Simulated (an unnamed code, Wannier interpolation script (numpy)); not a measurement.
## FeCo: Hall response at cheaper and tighter settings

Aim: repeat the whole chain for FeCo with tighter settings, and see what each step buys.

Main program and level: unnamed code; PBEsol, plane waves, spinors with spin–orbit coupling; Wannier interpolation.

## Step 1: Starting point

Symmetry: Cmmm, No. 65, orthorhombic system. The conventional cell has a = 2.833 Å, b = 4.014 Å, c = 3.995 Å, α = 90.00°, β = 90.00°, γ = 90.00°. Nearest to Fe lie 4 Co at 2.45 Å and 4 Fe at 2.46 Å. Nearest to Co lie 4 Fe at 2.45 Å and 4 Co at 2.46 Å. Farther neighbours are not listed.

Coordinates:

```cif
data_structure
_symmetry_space_group_name_H-M 'Cmmm'
_symmetry_Int_Tables_number 65
_cell_length_a 2.8335
_cell_length_b 4.0145
_cell_length_c 3.9945
_cell_angle_alpha 90.000
_cell_angle_beta 90.000
_cell_angle_gamma 90.000
_cell_volume 45.44
loop_
_atom_site_label
_atom_site_type_symbol
_atom_site_symmetry_multiplicity
_atom_site_Wyckoff_symbol
_atom_site_fract_x
_atom_site_fract_y
_atom_site_fract_z
_atom_site_occupancy
Fe1 Fe 2 c 0.50000 0.00000 0.50000 1
Co1 Co 2 a 0.00000 0.00000 0.00000 1
```

The cell is taken from the Materials Project. The cell comes from a database of computed structures and need not be a phase that has been made.

## Step 2: Self-consistent run, the unnamed code

Anomalous and spin Hall currents need spin–orbit coupling here, so the states are spinors from the start. The run fixes the density and the energy scale for the windows of the Wannier step. With the coupling on, the direction of the moments lowers the symmetry and decides which components may be finite. A path through the zone is solved too, as a test for the model.

Starting order: parallel moments, majority spin along (0.00, 0.00, 1.00).

Contents of input.yaml:

```yaml
crystal:
  lattice:
    - [1.41672541, -2.00724855, 0.0]
    - [1.41672541, 2.00724855, 0.0]
    - [0.0, 0.0, 3.99452023]
  atoms:
    - { symbol: Fe, position: [0.5, 0.5, 0.5], spin: 2.8, spin_axis: [0.0, 0.0, 1.0] }
    - { symbol: Co, position: [0.0, 0.0, 0.0], spin: 2.0, spin_axis: [0.0, 0.0, 1.0] }
kpoints:
  mp_grid: { grid: [7, 7, 4] }
  band_path:
    path:
      - [0.0, 0.0, 0.0]
      - [-0.5, 0.5, 0.0]
      - [-0.3745400597, 0.6254599403, 0.0]
      - [0.3745400597, 0.3745400597, 0.0]
      - [0.0, 0.0, 0.0]
      - [0.0, 0.0, 0.5]
    npoints: 15
scf:
  occupations: { method: fermi_dirac, width: 0.05 }
  n_extra_bands: 21
  max_iter: 120
hamiltonian:
  xc: pbesol
  pseudopotentials: { kind: nc_fr }
magnetization:
  noncollinear: true
  spin_orbit: true
basis:
  ecutwfc: 910.0
output:
  write_bands: true
  eigenvalues: true
checkpoint:
  write: ck
```

Command:

```
> dft run input.yaml --threads 2 --pin off --max-ram 5120MiB --backend cpu --events-out ev --progress --plain --runs-dir out
```

Numbers of over 12 decimals in the logs are rounded to 6 here.

Log:

```text
Warning: basis.ecutwfc = 910 eV is below the records' recommended 1306.14654 eV, and the density's cutoff is lower with it unless basis.ecutrho_ratio is high enough to keep the records' density cutoff: compare with a run at a higher cutoff
scf.n_extra_bands = 21 over 33 filled bands (N_el = 33.0): the run solves 54 bands
Engine: dft, aarch64-unknown-linux-gnu
Pseudopotentials: kind: nc_fr
[...]
k-point 0: bands = [... 29 lower, 17.5157, 17.6124, 17.8289, 18.1283, 18.4785, 18.6027, 18.9635, 18.9676, ... 17 higher]
  k-point 1: bands = [... 29 lower, 16.9786, 17.3174, 17.6703, 17.6836, 17.8016, 17.8290, 18.8222, 18.9371, ... 17 higher]
  k-point 2: bands = [... 29 lower, 16.7978, 16.9677, 16.9860, 17.4803, 17.7637, 18.3044, 18.5728, 18.9543, ... 17 higher]
  k-point 47: bands = [... 29 lower, 17.5642, 18.0686, 18.1072, 18.4389, 19.1759, 19.4967, 20.8347, 21.4563, ... 17 higher]
[key lines of the parts left out:]
SCF converged after 16 iterations
Magnetization: |M| = 4.3962 μB,  M = (-0.0000, +0.0000, +4.3962) μB
Free energy (F): -7563.463297 eV
Fermi energy:    18.547389 eV
```

It took 49 s on 2 threads of Arm Neoverse V2, shared host; peak memory 0.49 GiB; 96 s of CPU time.

This step gave:

| Quantity | Value |
| --- | --- |
| Fermi energy | 18.55 eV |
| magnetization | 4.396 μB |

The run ends ferromagnetic, in the typed pattern.

The cutoff lies under the one recommended for these potentials, to save time; total energies need not be converged at it.

## Step 3: Wannier functions

Hall sums need up to millions of k-points, far too many to solve directly. Wannier functions carry the Hamiltonian from a coarse mesh to any point. States in the frozen window are kept exactly on the mesh, and the wide outer window gives the s and p orbitals states to project on.

Trial orbitals: Fe 4s, Fe 4p, Fe 3d, Co 4s, Co 4p and Co 3d (36 spinor functions). The windows are counted from the Fermi energy of the run before: outer to 48.0 eV above it, frozen to 2.0 eV.

input.yaml, the sections that differ from step 2:

```yaml
kpoints:
  mp_grid: { grid: [7, 7, 4] }
checkpoint:
  read: ck
  post_process_only: true
output:
  wannier:
    kmesh: [5, 5, 3]
    projections:
      - { species: Fe, l: s, shell: 4 }
      - { species: Fe, l: p, shell: 4 }
      - { species: Fe, l: d, shell: 3 }
      - { species: Co, l: s, shell: 4 }
      - { species: Co, l: p, shell: 4 }
      - { species: Co, l: d, shell: 3 }
    seedname: w
    disentanglement:
      window: [9.34, 66.55]
      frozen_window: [9.34, 20.55]
      conv_tol: 1.0e-07
      mix: 1.0
    minimise: true
    conv_tol: 1.0e-05
    max_iter: 1500
    write_tb: true
    ahc: { kmesh: [20, 20, 12], sigma_tolerance_s_per_cm: 25.0 }
# crystal, scf, hamiltonian, magnetization, basis: as in step 2
```

Log:

```text
[...]
Fe: the file doesn't list 4p, so it is added from the neutral free atom
Co: the file doesn't list 4p, so it is added from the neutral free atom
[...]
Crystal: 2 atoms, lattice volume = 22.719 Å³
Basis set: ecut = 910 eV, 1393 PW (Γ)
Bands: 54, of which v1, the nominal top of the filled ones, is band 33 counted from 1 (32 counted from 0)
Symmetry: 4 space group operations + 4 with time reversal
[...]
WARN: <dir> 140 periodic images of 132 elements of H(R) lie 4.88e-4 to 1.95e-3 Å beyond their element's nearest image, near the 9.77e-4 Å window within which an element is shared among its images; whether they share it moves the interpolated H(k) by 1.6e-2 eV (Frobenius norm, root mean square over the Brillouin zone); at the model's own mesh points H(k) does not change
[key lines of the parts left out:]
Magnetization: |M| = 4.3962 μB,  M = (+0.0000, +0.0000, +4.3962) μB
Free energy (F): -7563.463297 eV
Fermi energy:    18.547389 eV
```

Run time: 3 min. Hardware: 2 threads; peak memory 0.85 GiB.

This step gave:

```yaml
gauge_invariant_spread: 19.52 Å²
total_spread: 24.22 Å²
line_searches_of_the_spread: 32
subspace_iterations: 46
mean_miss_of_frozen_states_between_mesh_points: 0.007278 eV
```

The run warns that some states missed the solver's threshold; the test on the path below shows whether that reached the model.

## Step 4: Berry-phase sums

The Berry curvature peaks sharply where spin–orbit coupling splits states near the Fermi energy, so the sum is repeated on finer meshes, and a temperature smooths the occupation step.

A script picks the subspace from the projections, lowers the spread by a short descent, and takes spin and orbital operators from the orthonormalised projections. Pairs of states closer than 0.02 eV are damped in the spin and orbital sums (the key broadening serves the optics alone). Meshes are rounded to multiples of the Wannier mesh, and the results are averaged over the point group, which imposes its zeros and equalities. The tops of the windows are set anew from the energies on the Wannier mesh. Vectors are given as (σ_yz, σ_zx, σ_xy). The axis is that of the majority spin, which the programs print as a positive magnetization (up less down electrons); the magnetic moment of electrons points against their spin, so papers that count along it give the other sign.

Contents of berry.in:

```
seed = w
model = projections
fermi_energy = 18.54739
temperature = 300
threads = 2
electrons = 17
moments = 0.000 -0.000 2.576  0.000 0.000 1.797
meshes = 15 15 9  30 30 18  45 45 27
reduce_mesh = true
outer_window = 9.34 65.67
frozen_window = 9.34 20.55
subspace_iterations = 15
spread_steps = 150
start = atomic
broadening = 0.05
plane = -0.5 -0.0 -0.5  1 0 0  0 0 1
plane_points = 61
node_window = 0.2
node_mesh = 14
tight_binding_limit = true
bands_file = bands.tsv
path = 0 0 0  -0.5 0.5 0  -0.37454006 0.62545994 0  0.37454006 0.37454006 0  0 0 0  0 0 0.5
check_window = 1.5
```

Command:

```
> python berry.py berry.in
```

Log:

```text
Wannier interpolation of Berry-phase quantities

 bands 88, functions 36, k-points 75 (5 5 3), neighbours 8
 states in the outer window: 60 to 71; frozen: 20 to 24
 subspace: Omega_I = 19.7468 A^2 after 15 iterations; least singular value of the projections 7.52e-02; spread descent 27 steps; share on the trial orbitals 0.9885
 total spread 32.0009 A^2
   n      centre (A)                     spread (A^2)
   1    1.4167    0.0000    1.9973     1.2849
   2    1.4167    0.0000    1.9973     1.3162
   3    1.4167    0.0000    1.9973     1.4562
   4    1.4167    0.0000    1.9973     1.5249
   5    1.4167    0.0000    1.9973     1.4556
   6    1.4167    0.0000    1.9973     1.5082
[...]
sums are averaged over 8 operations of the point group (4 with time reversal)
 Fermi level of the model for 17 electrons at 300 K: 18.5534 eV (+6 meV from the typed one)

 bands on the path within 1.5 eV of the Fermi level: miss against the run's own, r.m.s. 24.7 meV, largest 194 meV (1160 levels)
 model ready after 9 s

 anomalous Hall conductivity at the Fermi level (S/cm)
   mesh            T = 0: yz          zx          xy    |  T: yz          zx          xy       seconds   points summed
   15   15    9          0.0         0.0      -456.7  |         0.0         0.0      -532.6       2.9      2025
   30   30   18          0.0         0.0     -1079.4  |         0.0         0.0      -769.1       5.3      3900
   45   45   27          0.0         0.0      -756.6  |         0.0         0.0      -850.5      12.3      9375
 mesh 15 15 9: spin Hall z:xy x:yz y:zx     -19.3     944.3     415.3; orbital    2019.7     653.2    2424.4; Nernst   0.000   0.000   0.201
 mesh 30 30 18: spin Hall z:xy x:yz y:zx    -130.1     946.7     561.1; orbital    2029.7     890.1    2285.5; Nernst   0.000   0.000   1.249
 mesh 45 45 27: spin Hall z:xy x:yz y:zx    -154.3     812.9     398.6; orbital    2080.6     737.3    2295.7; Nernst   0.000   0.000   0.879
 without the off-diagonal position elements, mesh 30 30 18, at T:         0.0         0.0      -765.9
 largest part removed by the averaging on the shifted mesh 15 15 9 (noise of model and mesh): ahc 111, shc 422, ohc 406

 at the Fermi level, T = 300 K: states below 17.005, density of states 1.666 /eV a cell
 anomalous Nernst conductivity yz zx xy (A/(m K)):     0.000     0.000     0.879
 plasma energies xx yy zz (eV):    6.555    6.526    6.493
 spin moment of the model (muB):    0.000    0.000    4.401
 orbital moment about the atoms (muB):   0.0000   0.0000   0.1419
 spin Hall conductivity ((hbar/e) S/cm); rows current, columns field
   x         0.0        0.0        0.0
             0.0        0.0      812.9
             0.0     -358.5        0.0
   y         0.0        0.0     -412.4
             0.0        0.0        0.0
           398.6        0.0        0.0
   z         0.0     -154.3        0.0
           132.1        0.0        0.0
             0.0        0.0        0.0
 orbital (atom-centred) Hall conductivity ((hbar/e) S/cm); rows current, columns field
   x         0.0        0.0        0.0
             0.0        0.0      737.3
             0.0    -2414.7        0.0
   y         0.0        0.0    -2532.4
             0.0        0.0        0.0
          2295.7        0.0        0.0
   z         0.0     2080.6        0.0
         -1763.2        0.0        0.0
             0.0        0.0        0.0
[...]
curvature map on 61 x 61 points: largest |Omega| x y z (A^2)       78.1       38.9      314.1

 touching points of neighbouring bands within 0.2 eV: 22 found (10 s; the search isn't exhaustive)
    k (fractional)              lower band  E-EF (eV)  Chern number
  -0.4816  -0.4980   0.0000       15       0.102 line or unresolved
   0.0096  -0.4891   0.5000       15      -0.035 line or unresolved
  -0.4891   0.0096   0.5000       15      -0.035 line or unresolved
   0.2602   0.2602  -0.2524       17       0.036 line or unresolved
  -0.0049   0.0166   0.0000       18       0.004 line or unresolved
   0.2151   0.0897   0.0000       18      -0.147 line or unresolved
   0.0897   0.2151   0.0000       18      -0.147 line or unresolved
   0.1576   0.1576  -0.1250       18      -0.117 line or unresolved
   0.1576   0.1576   0.1250       18      -0.117 line or unresolved
  -0.3602   0.1642  -0.5000       19       0.019 line or unresolved
   0.1642  -0.3602  -0.5000       19       0.019 line or unresolved
   0.2602   0.2602   0.2524       17       0.036 line or unresolved
   0.4959   0.0280   0.4688       16       0.143 line or unresolved
   0.0280   0.4959   0.4688       16       0.143 line or unresolved
  -0.3456   0.2116  -0.5000       19      -0.027 line or unresolved
   0.2116  -0.3456  -0.5000       19      -0.027 line or unresolved
   0.0490  -0.0969   0.5000       19      -0.151 line or unresolved
  -0.0969   0.0490   0.5000       19      -0.151 line or unresolved
   0.2393  -0.2393  -0.1947       18       0.174       -1
  -0.2393   0.2393  -0.1947       18       0.174       -1
   0.2393  -0.2393   0.1947       18       0.174       +1
  -0.2393   0.2393   0.1947       18       0.174       +1

 done after 48 s
```

Elapsed: 48 s, on 2 threads; peak memory 0.4 GiB.

The model follows the run's bands within 1.5 eV of the Fermi energy to 25 meV r.m.s. and 194 meV at worst, inside the 50 and 400 meV that were set as limits.

On the meshes from coarse to fine the Hall conductivity along the spin axis at 300 K reads -533, -769 and -850 S/cm. The last step changes it by about 10 %.

On the meshes from coarse to fine the spin Hall component z:xy at 300 K reads -19, -130 and -154 (hbar/e) S/cm. The last step changes it by about 16 %, so the sum is not converged.

T = 300 K, mesh [45, 45, 27]. The anomalous Hall conductivity, xy by shift of the Fermi energy, zero at the neutral filling:

shift of the Fermi energy (eV), anomalous Hall conductivity, xy (S/cm) and a bar from the least value:
```
    -1.50       -385 ################
    -1.40       -515 ##############
    -1.35       -618 ############
    -1.25       -992 #####
    -1.20      -1046 ####
    -1.10       -764 #########
    -1.00        190 ###########################
    -0.95       -264 ###################
    -0.85       -348 #################
    -0.75      -1234 
    -0.70      -1125 ##
    -0.60       -730 ##########
    -0.55       -588 ############
    -0.45       -780 #########
    -0.35       -560 #############
    -0.30       -500 ##############
    -0.20       -447 ###############
    -0.10       -564 #############
    -0.05       -745 #########
     0.00       -850 #######
     0.05       -909 ######
     0.10      -1121 ##
     0.20       -906 ######
     0.30       -496 ##############
     0.35       -261 ###################
     0.45        -76 ######################
     0.55       -214 ####################
     0.60       -298 ##################
     0.70       -500 ##############
     0.75       -420 ################
     0.85       -156 #####################
     0.95        -68 ######################
     1.00        -45 #######################
     1.10        -87 ######################
     1.20        323 ##############################
     1.25        237 ############################
     1.35       -196 ####################
     1.40       -118 ######################
     1.50        233 ############################
```

T = 300 K, mesh [45, 45, 27]. The spin Hall conductivity, z:xy by shift of the Fermi energy, zero at the neutral filling:

```tsv
shift of the Fermi energy (eV)	spin Hall conductivity, z:xy ((hbar/e) S/cm)
-1.50	398
-1.40	181
-1.30	4.3
-1.20	-25.1
-1.10	80.1
-1.00	287
-0.90	330
-0.80	333
-0.65	184
-0.55	83.3
-0.45	34.8
-0.35	-28.4
-0.25	-39.1
-0.15	-58.3
-0.05	-135
0.00	-154
0.05	-148
0.15	-183
0.25	-34.6
0.35	30.3
0.45	-11
0.55	15
0.65	-31.4
0.80	-3.7
0.90	72.5
1.00	109
1.10	99.9
1.20	222
1.30	136
1.40	61.7
1.50	276
```

## Step 5: SCF on spinors, the unnamed code

The chain is run anew with the cutoff, the self-consistent mesh, the Wannier mesh and the top of the frozen window raised together, so their effects aren't told apart.

Starting order: parallel moments, majority spin along (0.00, 0.00, 1.00).

input.yaml, the sections that differ from step 3:

```yaml
kpoints:
  mp_grid: { grid: [9, 9, 5] }
  band_path:
    path:
      - [0.0, 0.0, 0.0]
      - [-0.5, 0.5, 0.0]
      - [-0.3745400597, 0.6254599403, 0.0]
      - [0.3745400597, 0.3745400597, 0.0]
      - [0.0, 0.0, 0.0]
      - [0.0, 0.0, 0.5]
    npoints: 15
basis:
  ecutwfc: 1040.0
output:
  write_bands: true
  eigenvalues: true
checkpoint:
  write: ck
# crystal, scf, hamiltonian, magnetization: as in step 3
```

Command:

```
> dft run input.yaml --threads 2 --pin off --max-ram 5120MiB --backend cpu --events-out ev --progress --plain --runs-dir out
```

Log:

```text
[...]
Crystal: 2 atoms, lattice volume = 22.719 Å³
Basis set: ecut = 1040 eV, 1741 PW (Γ)
Bands: 54, of which v1, the nominal top of the filled ones, is band 33 counted from 1 (32 counted from 0)
Symmetry: 4 space group operations + 4 with time reversal
[...]
k-points: 75 of 405 (time reversal used)
[...]
k-point 0: bands = [... 29 lower, 17.5077, 17.5952, 17.7917, 18.1681, 18.4944, 18.5953, 18.9406, 18.9656, ... 17 higher]
  k-point 1: bands = [... 29 lower, 17.2382, 17.4635, 17.6821, 17.7096, 17.8435, 17.9252, 18.8725, 18.9582, ... 17 higher]
  k-point 2: bands = [... 29 lower, 16.9742, 17.0124, 17.1849, 17.4736, 17.7469, 18.1866, 18.6172, 18.9457, ... 17 higher]
  k-point 74: bands = [... 29 lower, 17.6568, 18.1734, 18.2779, 18.7112, 19.2843, 19.5723, 20.8925, 20.9960, ... 17 higher]
[key lines of the parts left out:]
SCF converged after 15 iterations
Magnetization: |M| = 4.3116 μB,  M = (+0.0000, -0.0000, +4.3116) μB
Free energy (F): -7564.818517 eV
Fermi energy:    18.593464 eV
```

Run time: 80 s. Hardware: 2 threads; peak memory 0.65 GiB; 2.7 min of CPU time.

This step gave:

```yaml
fermi_energy: 18.59 eV
magnetization: 4.312 μB
```

The run ends ferromagnetic, in the typed pattern.

Against the run before, the free energy moves by -678 meV an atom.

## Step 6: Overlaps and projections

The Wannier step is made anew for this run.

Trial orbitals: Fe 4s, Fe 4p, Fe 3d, Co 4s, Co 4p and Co 3d (36 spinor functions). The windows are counted from the Fermi energy of the run before: outer to 48.0 eV above it, frozen to 3.0 eV.

input.yaml, the sections that differ from step 5:

```yaml
kpoints:
  mp_grid: { grid: [9, 9, 5] }
checkpoint:
  read: ck
  post_process_only: true
output:
  wannier:
    kmesh: [6, 6, 4]
    projections:
      - { species: Fe, l: s, shell: 4 }
      - { species: Fe, l: p, shell: 4 }
      - { species: Fe, l: d, shell: 3 }
      - { species: Co, l: s, shell: 4 }
      - { species: Co, l: p, shell: 4 }
      - { species: Co, l: d, shell: 3 }
    seedname: w
    disentanglement:
      window: [9.36, 66.59]
      frozen_window: [9.36, 21.59]
      conv_tol: 1.0e-07
      mix: 0.5
    minimise: true
    conv_tol: 1.0e-05
    max_iter: 1500
    write_tb: true
    ahc: { kmesh: [18, 18, 12], sigma_tolerance_s_per_cm: 25.0 }
# crystal, scf, hamiltonian, magnetization, basis: as in step 5
```

Log:

```text
[...]
Fe: the file doesn't list 4p, so it is added from the neutral free atom
Co: the file doesn't list 4p, so it is added from the neutral free atom
[...]
Crystal: 2 atoms, lattice volume = 22.719 Å³
Basis set: ecut = 1040 eV, 1741 PW (Γ)
Bands: 54, of which v1, the nominal top of the filled ones, is band 33 counted from 1 (32 counted from 0)
Symmetry: 4 space group operations + 4 with time reversal
[...]
k-point 0: bands = [... 29 lower, 17.5077, 17.5952, 17.7917, 18.1681, 18.4944, 18.5953, 18.9406, 18.9656, ... 17 higher]
  k-point 1: bands = [... 29 lower, 17.2382, 17.4635, 17.6821, 17.7096, 17.8435, 17.9252, 18.8725, 18.9582, ... 17 higher]
  k-point 2: bands = [... 29 lower, 16.9742, 17.0124, 17.1849, 17.4736, 17.7469, 18.1866, 18.6172, 18.9457, ... 17 higher]
  k-point 74: bands = [... 29 lower, 17.6568, 18.1734, 18.2779, 18.7112, 19.2843, 19.5723, 20.8925, 20.9960, ... 17 higher]
[...]
[key lines of the parts left out:]
Magnetization: |M| = 4.3116 μB,  M = (-0.0000, +0.0000, +4.3116) μB
Free energy (F): -7564.818517 eV
Fermi energy:    18.593464 eV
```

The job ended after 4.9 min (2 threads; peak memory 1.6 GiB).

This step gave:

- gauge-invariant spread: 20.13 Å²
- total spread: 24.98 Å²
- line searches of the spread: 45
- subspace iterations: 83
- mean miss of frozen states between mesh points: 0.004445 eV

The run warns that some states missed the solver's threshold; the test on the path below shows whether that reached the model.

(Part 1 of 2 ends here.)

[Logs and program files are shortened in this print: banners, set-up blocks, solver, clock and traceback lines can be left out without a mark of their own.]

[Logs are printed without paths, hosts, clocks, repeated set-up lines and the standing remarks that a program may print on its own settings, such as how far it seeks lower states.]

[Hosts, paths, dates, database ids (printed as entryN), source tags and the programs' standing remarks are cut or masked in the printed files.]

[Where a cell is said to come from a database of computed structures, the database is the Materials Project.]

[Lattice constants of own cells that a recipe calls measured were typed without a cited source.]
